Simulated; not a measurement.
# Hf_Zn in ZnS (F-43m), charge +1

One charge state (+1) of a substitutional impurity in ZnS (F-43m), run in a cell of 54 host atoms with 1 Zn taken out and 1 Hf put in.

Program: an electronic-structure code. Level of theory: plane-wave PAW DFT, r2SCAN; relaxation and single points of a defect supercell at fixed charge in a uniform background. Results are calculated unless marked as measured.

### Step 1. The starting structure

The cell holds 54 atoms: 26 Zn, 27 S and 1 Hf. Its edges and angles: a = 11.435 Å, b = 11.435 Å, c = 11.435 Å, α = 60.0°, β = 60.0°, γ = 60.0°. It derives from ZnS (space group F-43m). Nearest the centre at fractional (0.667, 0.333, 0.667): Hf47 at 0.00 Å, S22 at 2.33 Å, S40 at 2.33 Å, S24 at 2.33 Å, S28 at 2.33 Å, Zn43 at 3.81 Å, Zn35 at 3.81 Å, Zn11 at 3.81 Å. The cell carries charge +1.

The host's dielectric constants go in as inputs: 6.09 for the electrons alone, 9.21 with the ions, computed on the host (DFPT, PBEsol, on the r2SCAN cell), and a cell off the functional's own equilibrium shifts the ionic part.

The cell's shortest repeat is 11.4 Å.

Spin is on, and the cell's moment is fixed at 1 μB.

### Step 2. Geometry, r2SCAN

Random displacements of about 0.05 Å break the site symmetry at the start, so that the relaxation can reach a distorted minimum if there is one. Forces are taken at one point at (¼, ¼, ¼). The cell holds 1 electron fewer than the neutral one, with a uniform background that keeps it neutral on the whole. The electron count is odd, so at least one spin is unpaired; this run locks the moment at 1 μB.

qp1_M1.relax/input.yaml reads:

```yaml
crystal:
  lattice:
    - [0.0, 8.08548368, 8.08548368]
    - [8.08548368, 0.0, 8.08548368]
    - [8.08548368, 8.08548368, 0.0]
  atoms:
    - { symbol: Zn, position: [0.0, 0.0, 0.0] }
    - { symbol: S, position: [0.25, 0.25, 0.25] }
    - { symbol: Zn, position: [0.0, 0.0, 0.33333333] }
    - { symbol: S, position: [0.25, 0.25, 0.58333333] }
    - { symbol: Zn, position: [0.0, 0.0, 0.66666667] }
    - { symbol: S, position: [0.25, 0.25, 0.91666667] }
    - { symbol: Zn, position: [0.0, 0.33333333, 0.0] }
    - { symbol: S, position: [0.25, 0.58333333, 0.25] }
    - { symbol: Zn, position: [0.0, 0.33333333, 0.33333333] }
    - { symbol: S, position: [0.25, 0.58333333, 0.58333333] }
    - { symbol: Zn, position: [0.0, 0.33333333, 0.66666667] }
    - { symbol: S, position: [0.25, 0.58333333, 0.91666667] }
    - { symbol: Zn, position: [0.0, 0.66666667, 0.0] }
    - { symbol: S, position: [0.25, 0.91666667, 0.25] }
    - { symbol: Zn, position: [0.0, 0.66666667, 0.33333333] }
    - { symbol: S, position: [0.25, 0.91666667, 0.58333333] }
    - { symbol: Zn, position: [0.0, 0.66666667, 0.66666667] }
    - { symbol: S, position: [0.25, 0.91666667, 0.91666667] }
    - { symbol: Zn, position: [0.33333333, 0.0, 0.0] }
    - { symbol: S, position: [0.58333333, 0.25, 0.25] }
    - { symbol: Zn, position: [0.33333333, 0.0, 0.33333333] }
    - { symbol: S, position: [0.58333333, 0.25, 0.58333333] }
    - { symbol: Zn, position: [0.33333333, 0.0, 0.66666667] }
    - { symbol: S, position: [0.58333333, 0.25, 0.91666667] }
    - { symbol: Zn, position: [0.33333333, 0.33333333, 0.0] }
    - { symbol: S, position: [0.58333333, 0.58333333, 0.25] }
    - { symbol: Zn, position: [0.33333333, 0.33333333, 0.33333333] }
    - { symbol: S, position: [0.58333333, 0.58333333, 0.58333333] }
    - { symbol: Zn, position: [0.33333333, 0.33333333, 0.66666667] }
    - { symbol: S, position: [0.58333333, 0.58333333, 0.91666667] }
    - { symbol: Zn, position: [0.33333333, 0.66666667, 0.0] }
    - { symbol: S, position: [0.58333333, 0.91666667, 0.25] }
    - { symbol: Zn, position: [0.33333333, 0.66666667, 0.33333333] }
    - { symbol: S, position: [0.58333333, 0.91666667, 0.58333333] }
    - { symbol: Zn, position: [0.33333333, 0.66666667, 0.66666667] }
    - { symbol: S, position: [0.58333333, 0.91666667, 0.91666667] }
    - { symbol: Zn, position: [0.66666667, 0.0, 0.0] }
    - { symbol: S, position: [0.91666667, 0.25, 0.25] }
    - { symbol: Zn, position: [0.66666667, 0.0, 0.33333333] }
    - { symbol: S, position: [0.91666667, 0.25, 0.58333333] }
    - { symbol: Zn, position: [0.66666667, 0.0, 0.66666667] }
    - { symbol: S, position: [0.91666667, 0.25, 0.91666667] }
    - { symbol: Zn, position: [0.66666667, 0.33333333, 0.0] }
    - { symbol: S, position: [0.91666667, 0.58333333, 0.25] }
    - { symbol: Zn, position: [0.66666667, 0.33333333, 0.33333333] }
    - { symbol: S, position: [0.91666667, 0.58333333, 0.58333333] }
    - { symbol: Hf, position: [0.66666667, 0.33333333, 0.66666667] }
    - { symbol: S, position: [0.91666667, 0.58333333, 0.91666667] }
    - { symbol: Zn, position: [0.66666667, 0.66666667, 0.0] }
    - { symbol: S, position: [0.91666667, 0.91666667, 0.25] }
    - { symbol: Zn, position: [0.66666667, 0.66666667, 0.33333333] }
    - { symbol: S, position: [0.91666667, 0.91666667, 0.58333333] }
    - { symbol: Zn, position: [0.66666667, 0.66666667, 0.66666667] }
    - { symbol: S, position: [0.91666667, 0.91666667, 0.91666667] }
  host:
    repeats: [3, 3, 3]
    atoms:
      - { symbol: Zn, position: [0.0, 0.0, 0.0] }
      - { symbol: S, position: [0.75, 0.75, 0.75] }
total_charge: 1
basis:
  ecutwfc: 500
  xc_grid: 2
hamiltonian:
  xc: r2scan
  pseudopotentials: { kind: paw, paw: { folder: soft_1 } }
kpoints:
  mp_grid: { grid: [1, 1, 1], shift: [0.25, 0.25, 0.25] }
magnetization:
  spin_polarized: true
  initial_magnetization: 1
  spin_locking: { lock_magnetization: hard }
scf:
  occupations: { method: fixed }
  max_iter: 80
output:
  forces: true
  charged_corrections:
    epsilon: 6.09
    static_epsilon: 9.21
    defect_position: [0.666667, 0.333333, 0.666667]
relax:
  f_tol: 0.02
  max_steps: 80
  random_displacement: { amplitude: 0.05, seed: 2748 }
checkpoint:
  write: "../qp1_M1.relax.run"
  compress: false
  write_wavefunctions: true
  write_every: 100000
```

Command:

```
> dft run input.yaml --threads 4 --pin off --max-ram 15073MiB --backend cpu --events-out ev --progress --plain --runs-dir out
```

Numbers of over 12 decimals in the logs are rounded to 6 here.

The program printed:

```text
[... repeated set-up lines and file paths are left out, and long positions are rounded to six places ...]
Warning: This run holds its total moment fixed (magnetization.spin_locking.lock_magnetization: hard) and mixes its density by anderson or broyden (scf.mixing.algorithm, typed or taken by auto). [...]
Engine: dft, x86_64-unknown-linux-gnu
Pseudopotentials: kind: paw
Pseudopotential: Zn, paw, valence charge 12, recommended cutoff 500 eV (meta_gga), soft_1/Zn.paw
Pseudopotential: S, paw, valence charge 6, recommended cutoff 500 eV (meta_gga), soft_1/S.paw
Pseudopotential: Hf, paw, valence charge 26, recommended cutoff 500 eV (meta_gga), soft_1/Hf.paw
Functional definition: r2SCAN
  parameter k0 = 0.174
  parameter k1 = 0.065
  parameter a1 = 4.9479
  exchange = r2scan_x(k0 = k0, k1 = k1, a1 = a1)
  correlation = r2scan_c
Crystal: 54 atoms, lattice volume = 1057.178 Å³
Basis set: ecut = 500 eV, 26813 PW (Γ), exchange–correlation on 180×180×180 points (8 copies of the dense FFT grid, shifted against one another)
Bands: 304, of which v1, the nominal top of the filled ones, is band 250 counted from 1 (249 counted from 0)
Symmetry: 1 space group operations
k-points: 1
Non-local potential: Zn, projectors of the file, l = 0: 2, l = 1: 2, l = 2: 3, l = 3: 1
Non-local potential: S, projectors of the file, l = 0: 2, l = 1: 2, l = 2: 1
Non-local potential: Hf, projectors of the file, l = 0: 3, l = 1: 2, l = 2: 2, l = 3: 3
PAW form: soft (Blöchl's): semilocal exchange-correlation on the pseudo side does not see the compensation charge
PAW frozen core: Zn, regenerated for the run's functional (the file was generated under x = pbe(κ = 0.804, μ = 0.219515), c = pbe(β = 0.066725))
PAW frozen core: S, regenerated for the run's functional (the file was generated under x = pbe(κ = 0.804, μ = 0.219515), c = pbe(β = 0.066725))
PAW frozen core: Hf, regenerated for the run's functional (the file was generated under x = pbe(κ = 0.804, μ = 0.219515), c = pbe(β = 0.066725))
PAW one-centre angular grid: Zn, 590 points (default); XC on 160 Gauss nodes
PAW one-centre angular grid: S, 302 points (default); XC on 160 Gauss nodes
PAW one-centre angular grid: Hf, 974 points (default); XC on 224 Gauss nodes
Initial density: superposition of atomic densities (chi_scale 0.1, normalization cell, long waves kept (reshape's long-wave potential 0.22 eV rms))
Starting moments: Σ|m| = 1 μB on 54 of 54 sites
Initial wavefunctions: pseudopotential atomic-orbital guess
Functional: x = r2scan, c = r2scan; τ floored in thin density (d = 2e-4 eV/Å³)
SCF iter   1: F=—  HF=-126725.426067 eV  |F-HF|=—  |Δ(HF+E_count)|=         —  Δρ=3.61e-2 (↑3.57e-2 ↓3.61e-2)  dr2=1.21e2  dr2_τ=9.40e-1  dr2_m=2.41e-2  M=1.000 μB ∫|m|=1.022 μB  β_m=1.20  ethr=3.10e-3  ⟨swp⟩=5.0  Hψ=2204  notcnv=0  defer=100
preconditioner: auto → Resta (q_TF=auto, 2.407 Å⁻¹)  ε∞=5.6  [insulator: Δε(μ)=0.028 eV  Ē_g=11.840 eV  n_scr=258 (ndim 8)  ℏωp=25.3 eV  f_vac=0.000  ε∞_Penn≈5.6]
spin=Collinear: Resta preconditioning applied to the charge; magnetization (m = ρ↑ − ρ↓) channel mixes plain (no charge-response kernel on spin).
SCF iter   2: F=—  HF=-126714.968421 eV  |F-HF|=—  |Δ(HF+E_count)|=    1.05e1  Δρ=1.79e-2 (↑1.78e-2 ↓1.79e-2)  dr2=9.27e0  dr2_τ=6.86e-1  dr2_m=7.27e-2  M=1.000 μB ∫|m|=1.177 μB  β_m=1.20  ethr=3.10e-3  ⟨swp⟩=4.0  Hψ=1653  notcnv=0  defer=102  κ⁻¹=1.0e0(r=1)
SCF iter   3: F=—  HF=-126715.106619 eV  |F-HF|=—  |Δ(HF+E_count)|=   1.38e-1  Δρ=1.15e-2 (↑1.14e-2 ↓1.15e-2)  dr2=4.57e0  dr2_τ=1.98e-2  dr2_m=1.50e-3  M=1.000 μB ∫|m|=1.175 μB  β_m=1.20  ethr=1.86e-3  ⟨swp⟩=2.0  Hψ=1094  notcnv=0  defer=100  κ⁻¹=2.0e-2(r=2)
SCF iter   4: F=—  HF=-126714.762468 eV  |F-HF|=—  |Δ(HF+E_count)|=   3.44e-1  Δρ=5.03e-3 (↑5.03e-3 ↓4.99e-3)  dr2=1.01e0  dr2_τ=5.47e-3  dr2_m=2.47e-3  M=1.000 μB ∫|m|=1.188 μB  β_m=1.20  ethr=9.16e-4  ⟨swp⟩=2.5  Hψ=1172  notcnv=0  defer=105  κ⁻¹=4.5e-3(r=3)
SCF iter   5: F=—  HF=-126714.863299 eV  |F-HF|=—  |Δ(HF+E_count)|=   1.01e-1  Δρ=2.26e-3 (↑2.25e-3 ↓2.26e-3)  dr2=2.01e-1  dr2_τ=1.85e-3  dr2_m=3.69e-4  M=1.000 μB ∫|m|=1.156 μB  β_m=1.20  ethr=2.02e-4  ⟨swp⟩=3.0  Hψ=1018  notcnv=0  defer=105  κ⁻¹=3.6e-4(r=4)
SCF iter   6: F=—  HF=-126714.901563 eV  |F-HF|=—  |Δ(HF+E_count)|=   3.83e-2  Δρ=1.27e-3 (↑1.27e-3 ↓1.26e-3)  dr2=5.03e-2  dr2_τ=4.94e-4  dr2_m=8.36e-4  M=1.000 μB ∫|m|=1.152 μB  β_m=1.20  ethr=4.03e-5  ⟨swp⟩=2.5  Hψ=1093  notcnv=0  defer=105  κ⁻¹=1.2e-4(r=5)
SCF iter   7: F=—  HF=-126714.905005 eV  |F-HF|=—  |Δ(HF+E_count)|=   3.44e-3  Δρ=6.46e-4 (↑6.46e-4 ↓5.12e-4)  dr2=1.40e-2  dr2_τ=7.73e-5  dr2_m=2.20e-4  M=1.000 μB ∫|m|=1.157 μB  β_m=1.20  ethr=1.01e-5  ⟨swp⟩=3.0  Hψ=1018  notcnv=0  defer=105  κ⁻¹=4.2e-5(r=6)
SCF iter   8: F=—  HF=-126714.905436 eV  |F-HF|=—  |Δ(HF+E_count)|=   4.31e-4  Δρ=5.37e-4 (↑5.37e-4 ↓4.03e-4)  dr2=1.07e-2  dr2_τ=6.38e-5  dr2_m=9.82e-5  M=1.000 μB ∫|m|=1.158 μB  β_m=1.20  ethr=2.80e-6  ⟨swp⟩=2.0  Hψ=1013  notcnv=0  defer=105  κ⁻¹=6.7e-6(r=7)
SCF iter   9: F=—  HF=-126714.907321 eV  |F-HF|=—  |Δ(HF+E_count)|=   1.89e-3  Δρ=4.77e-4 (↑4.77e-4 ↓3.07e-4)  dr2=5.95e-3  dr2_τ=2.56e-5  dr2_m=8.15e-5  M=1.000 μB ∫|m|=1.157 μB  β_m=1.20  ethr=2.15e-6  ⟨swp⟩=3.0  Hψ=1017  notcnv=0  defer=105  κ⁻¹=5.9e-7(r=8)
SCF iter  10: F=—  HF=-126714.908396 eV  |F-HF|=—  |Δ(HF+E_count)|=   1.08e-3  Δρ=4.77e-4 (↑4.77e-4 ↓3.03e-4)  dr2=5.95e-3  dr2_τ=2.49e-5  dr2_m=8.35e-5  M=1.000 μB ∫|m|=1.157 μB  β_m=1.20  ethr=1.19e-6  ⟨swp⟩=2.0  Hψ=859  notcnv=0  defer=105  κ⁻¹=3.1e-6(r=8)
SCF iter  11: F=—  HF=-126714.908712 eV  |F-HF|=—  |Δ(HF+E_count)|=   3.16e-4  Δρ=4.80e-4 (↑4.80e-4 ↓3.00e-4)  dr2=6.01e-3  dr2_τ=2.43e-5  dr2_m=8.63e-5  M=1.000 μB ∫|m|=1.156 μB  β_m=1.20  ethr=1.19e-6  ⟨swp⟩=2.0  Hψ=765  notcnv=0  defer=105  κ⁻¹=5.5e-7(r=8)
SCF iter  12: F=—  HF=-126714.907811 eV  |F-HF|=—  |Δ(HF+E_count)|=   9.01e-4  Δρ=4.40e-4 (↑4.40e-4 ↓2.81e-4)  dr2=5.07e-3  dr2_τ=2.29e-5  dr2_m=8.20e-5  M=1.000 μB ∫|m|=1.157 μB  β_m=1.20  ethr=1.19e-6  ⟨swp⟩=3.0  Hψ=1016  notcnv=0  defer=105  κ⁻¹=1.8e-6(r=8)
SCF iter  13: F=—  HF=-126714.901281 eV  |F-HF|=—  |Δ(HF+E_count)|=   6.53e-3  Δρ=1.06e-3 (↑1.06e-3 ↓1.69e-4)  dr2=1.21e-2  dr2_τ=2.43e-4  dr2_m=2.21e-3  M=1.000 μB ∫|m|=1.161 μB  β_m=1.20  ethr=1.02e-6  ⟨swp⟩=4.0  Hψ=1521  notcnv=0  defer=105  κ⁻¹=1.4e-5(r=8)
SCF iter  14: F=—  HF=-126714.904710 eV  |F-HF|=—  |Δ(HF+E_count)|=   3.43e-3  Δρ=5.72e-4 (↑5.72e-4 ↓1.36e-4)  dr2=3.41e-3  dr2_τ=8.48e-5  dr2_m=7.42e-4  M=1.000 μB ∫|m|=1.162 μB  β_m=1.20  ethr=1.02e-6  ⟨swp⟩=3.0  Hψ=1641  notcnv=0  defer=105  κ⁻¹=3.2e-5(r=8)
[...]
SCF iter  12: F=—  HF=-126715.774689 eV  |F-HF|=—  |Δ(HF+E_count)|=   4.32e-6  Δρ=7.40e-6 (↑7.40e-6 ↓4.03e-6)  dr2=8.60e-7  dr2_τ=2.39e-8  dr2_m=1.43e-7  M=1.000 μB ∫|m|=1.145 μB  β_m=1.20  ethr=4.13e-10  ⟨swp⟩=3.5  Hψ=1451  notcnv=0  defer=105  κ⁻¹=2.1e-4(r=8)
SCF iter  13: F=—  HF=-126715.774691 eV  |F-HF|=—  |Δ(HF+E_count)|=   1.36e-6  Δρ=6.10e-6 (↑6.10e-6 ↓3.26e-6)  dr2=5.13e-7  dr2_τ=1.41e-8  dr2_m=6.99e-8  M=1.000 μB ∫|m|=1.145 μB  β_m=1.20  ethr=1.72e-10  ⟨swp⟩=3.5  Hψ=1263  notcnv=0  defer=105  κ⁻¹=6.8e-5(r=8)
SCF iter  14: F=—  HF=-126715.774691 eV  |F-HF|=—  |Δ(HF+E_count)|=   6.35e-7  Δρ=3.42e-6 (↑3.42e-6 ↓2.21e-6)  dr2=1.82e-7  dr2_τ=3.89e-9  dr2_m=1.49e-8  M=1.000 μB ∫|m|=1.145 μB  β_m=1.20  ethr=1.03e-10  ⟨swp⟩=3.5  Hψ=1467  notcnv=0  defer=105  κ⁻¹=2.2e-5(r=8)
SCF iter  15: F=—  HF=-126715.774691 eV  |F-HF|=—  |Δ(HF+E_count)|=   6.63e-8  Δρ=1.12e-6 (↑1.12e-6 ↓1.02e-6)  dr2=3.63e-8  dr2_τ=2.86e-10  dr2_m=1.30e-9  M=1.000 μB ∫|m|=1.145 μB  β_m=1.20  ethr=2.00e-11  ⟨swp⟩=5.5  Hψ=2571  notcnv=0  κ⁻¹=6.3e-5(r=8)
SCF iter  16: F=—  HF=-126715.774691 eV  |F-HF|=—  |Δ(HF+E_count)|=   1.55e-8  Δρ=6.79e-7 (↑6.79e-7 ↓5.04e-7)  dr2=1.04e-8  dr2_τ=1.41e-10  dr2_m=7.54e-10  M=1.000 μB ∫|m|=1.145 μB  β_m=1.20  ethr=7.27e-12  ⟨swp⟩=4.0  Hψ=1867  notcnv=0  κ⁻¹=5.5e-5(r=8)
SCF iter  17: F=-126715.774691 eV  HF=-126715.774691 eV  |F-HF|=2.12e-9  |Δ(HF+E_count)|=   1.65e-8  Δρ=4.29e-7 (↑4.29e-7 ↓3.65e-7)  dr2=4.91e-9  dr2_τ=3.74e-11  dr2_m=1.77e-10  M=1.000 μB ∫|m|=1.145 μB  ethr=2.09e-12  ⟨swp⟩=4.0  Hψ=2055  notcnv=0
SCF 6 converged in 17 iterations: F = -126715.774691 eV  dr2 = 4.91e-9
relax step   6: F+E_penalty+E_count = -126715.77469141 eV  Δ(F+E_penalty+E_count) = -2.743e-3 eV  max|allowed force component| = 1.218e-2 eV/Å  Δτ_max = 0.0106 Å  (17 SCF iters, accepted)
NSCF: frozen V_eff on 1 k-points
the band table was solved once a step of the walk had ended and its energy, with any forces and stress, was formed, with the checks that follow a solve (2714 applications of the Hamiltonian). They found nothing against the state; [...]
iter 1 solved again at ethr=1.00e-12 eV; its pass at ethr=3.10e-3 eV (dr2=4.92e-9 eV) is discarded
SCF iter   1: F=—  HF=-126715.774691 eV  |F-HF|=—  |Δ(HF+E_count)|=         —  Δρ=4.29e-7 (↑4.29e-7 ↓3.65e-7)  dr2=4.91e-9  dr2_τ=3.74e-11  dr2_m=1.77e-10  M=1.000 μB ∫|m|=1.145 μB  β_m=1.20  ethr=1.00e-12  ⟨swp⟩=2.5  Hψ=2190  notcnv=0
SCF iter   2: F=-126715.774691 eV  HF=-126715.774691 eV  |F-HF|=6.11e-10  |Δ(HF+E_count)|=   1.72e-9  Δρ=4.14e-7 (↑4.14e-7 ↓2.90e-7)  dr2=4.33e-9  dr2_τ=2.55e-11  dr2_m=9.46e-11  M=1.000 μB ∫|m|=1.145 μB  ethr=1.00e-12  ⟨swp⟩=3.0  Hψ=1367  notcnv=0
SCF 7 converged in 2 iterations: F = -126715.774691 eV  dr2 = 4.33e-9
NSCF: frozen V_eff on 1 k-points
the band table was solved once a step of the walk had ended and its energy, with any forces and stress, was formed, with the checks that follow a solve (1836 applications of the Hamiltonian). They found nothing against the state; [...]
SCF converged after 2 iterations
Stability not checked: this state was not tested for a lower state beside it, because the mixer in use, unlike msr1, does not test its closes by its own steps (another_mixer; see scf.mixing.algorithm and scf.lower_state_search)
Magnetization: 1.0000 μB (250.0000 up, 249.0000 down)
Absolute magnetization: 1.1620 μB (∫|ρ↑−ρ↓|, with the PAW one-centre terms)
Spin contamination: 0.0042 ħ² per cell (⟨S²⟩ above its minimum at these occupations)
Per-site moments (μB) at R_I (Å): [(1.9542671108381974e-5, 0.960364), (-0.000124083, 0.953539), (3.267397390334498e-5, 0.957586), [... 51 left out ...]
Free energy (F): -126715.774691 eV
Harris-Foulkes:  -126715.774691 eV  (|F-HF|=6.11e-10)
Internal energy: -126715.774691 eV  (E = F + TS)
E sigma→0 (E₀):  -126715.774691 eV
Fermi energy:    8.110168 (↑ 8.110168, ↓ 5.771840) eV
--- Per-component energies (eV) ---
  E_band       = -235.864187
  E_kinetic    = 7067.678842
  E_local      = -67692.380536  (includes V_loc(G=0)·N_el)
  E_nonlocal   = 22465.589030
  E_hartree    = 26710.515661
  E_xc         = -4334.243955
  E_vxc        = -4015.668926  (∫ρ·V_xc dr)
  E_paw        = -74203.159642  (= ΣΔE_a)
  E_vpaw       = -11677.126329  (= ΣTr[D̂ρ^β])
  E_aug_tail   = 0.001907  (compensation charges beyond the density's cutoff)
  E_vtau       = 195.010467  (kinetic-family band-sum trace: ∫τ·v_τ [+ j·A + Jᵃ·Aᵃ] dr)
  E_ewald      = -36722.385814
  E_core_change = -7.390186  (= ΣΔE_core)
  E_smearing   = -0.000000  (= −TS)
  E_closure    = -0.000000  (closes the sum)
  E_deformation_potential = 12.233119  (in the stress; not in F)
  Σ components = -126715.774691   (vs F -126715.774691, Δ=0.00e0)
--- Forces (eV/Å), atoms counted from 1 ---
  atom   1  Zn     0.00004425    -0.00043994    -0.00083422
  atom   2  S      0.00493160    -0.00135729    -0.00575519
  [... 8 atoms left out ...]
  atom  11  Zn    -0.00550700     0.00247664    -0.00110446
  [... 10 atoms left out ...]
  atom  22  S     -0.00094958    -0.00527705     0.00589943
  [... 1 atom left out ...]
  atom  24  S     -0.00952387     0.00102600     0.00730275
  atom  25  Zn     0.00243869     0.00136517    -0.00052917
  [... 2 atoms left out ...]
  atom  28  S     -0.00168503    -0.00635111    -0.00652173
  [... 6 atoms left out ...]
  atom  35  Zn    -0.00335089    -0.00028820     0.00326676
  [... 4 atoms left out ...]
  atom  40  S     -0.00175724     0.00793505    -0.00119807
  [... 2 atoms left out ...]
  atom  43  Zn    -0.00250084     0.00303506     0.00109567
  [... 3 atoms left out ...]
  atom  47  Hf     0.00292124     0.00617275    -0.00672549
  [... 5 atoms left out ...]
  atom  53  Zn    -0.00045331     0.00484313     0.00241663
  [... 1 atom left out ...]
  max |Σ_I F_I| component: 7.40e-4 eV/Å
--- Charged-cell corrections in eV (Makov–Payne, q = +1.000 e, ε = 9.210) ---
  F (periodic)     = -126715.774691  (uncorrected; the corrections below are reported, never added to it)
  E_corr1          = +0.221642  (monopole, q²α_M/2εL)
  F Makov-Payne    = -126715.553049  (F + E_corr1; no measured alignment; for a localised charge, not one spread in a band: unchecked)
  no potential alignment in this run, which stands beside a crystal: run the host's input off dft write-host-input, and read the two finished runs by dft place-levels (neither reads a slab, a wire or a sheet, whose cell leaves a vacuum)
--- Band table (eV) ---
  k-point 0 ↑: bands = ["-57.0539", "-25.2686", "-25.2564", "-25.0801", [... 296 left out ...] "12.9536", "13.0003", "13.0339", "13.0353"]
  k-point 0 ↓: bands = ["-56.8014", "-25.0045", "-24.9735", "-24.3919", [... 296 left out ...] "12.9675", "13.0134", "13.0513", "13.0571"]
--- Relaxed structure (6 steps of the walk, 4 accepted, 0 SCFs on fresh bases) ---
  F+E_penalty+E_count = -126715.77469141 eV   max|allowed force component| = 1.218e-2 eV/Å
  atoms:
    - { symbol: Zn, position: [-0.000429, -0.000470, 0.000396] }
    - { symbol: S, position: [0.249909, 0.250135, 0.250762] }
    [... 8 atoms left out ...]
    - { symbol: Zn, position: [0.004321, 0.336908, 0.669744] }
    [... 10 atoms left out ...]
    - { symbol: S, position: [0.575370, 0.250053, 0.582868] }
    [... 1 atom left out ...]
    - { symbol: S, position: [0.579678, 0.242761, 0.928014] }
    - { symbol: Zn, position: [0.325616, 0.334839, 0.003262] }
    [... 2 atoms left out ...]
    - { symbol: S, position: [0.579728, 0.595393, 0.575533] }
    [... 6 atoms left out ...]
    - { symbol: Zn, position: [0.325437, 0.670593, 0.667745] }
    [... 4 atoms left out ...]
    - { symbol: S, position: [0.928405, 0.249208, 0.581941] }
    [... 2 atoms left out ...]
    - { symbol: Zn, position: [0.667055, 0.334422, 0.003291] }
    [... 3 atoms left out ...]
    - { symbol: Hf, position: [0.667637, 0.334690, 0.667223] }
    [... 5 atoms left out ...]
    - { symbol: Zn, position: [0.666939, 0.670768, 0.667070] }
    [... 1 atom left out ...]
```

The job ended after 8.5 min (4 threads of Intel Xeon 6975P-C (Granite Rapids), shared host; peak memory 5.1 GiB; 33 min of CPU time).

(Part 1 of 2 ends here.)

[Logs are printed without paths, hosts, clocks, repeated set-up lines and the standing remarks that a program may print on its own settings, such as how far it seeks lower states.]

[Hosts, paths, dates, database ids (printed as entryN), source tags and the programs' standing remarks are cut or masked in the printed files.]

[A defect's name tells the site on which it was built; relaxed atoms can leave that site.]

[For some hosts the program warned that the k-mesh of the response run may be too coarse for force constants and the static dielectric constant; such warnings are not shown here.]
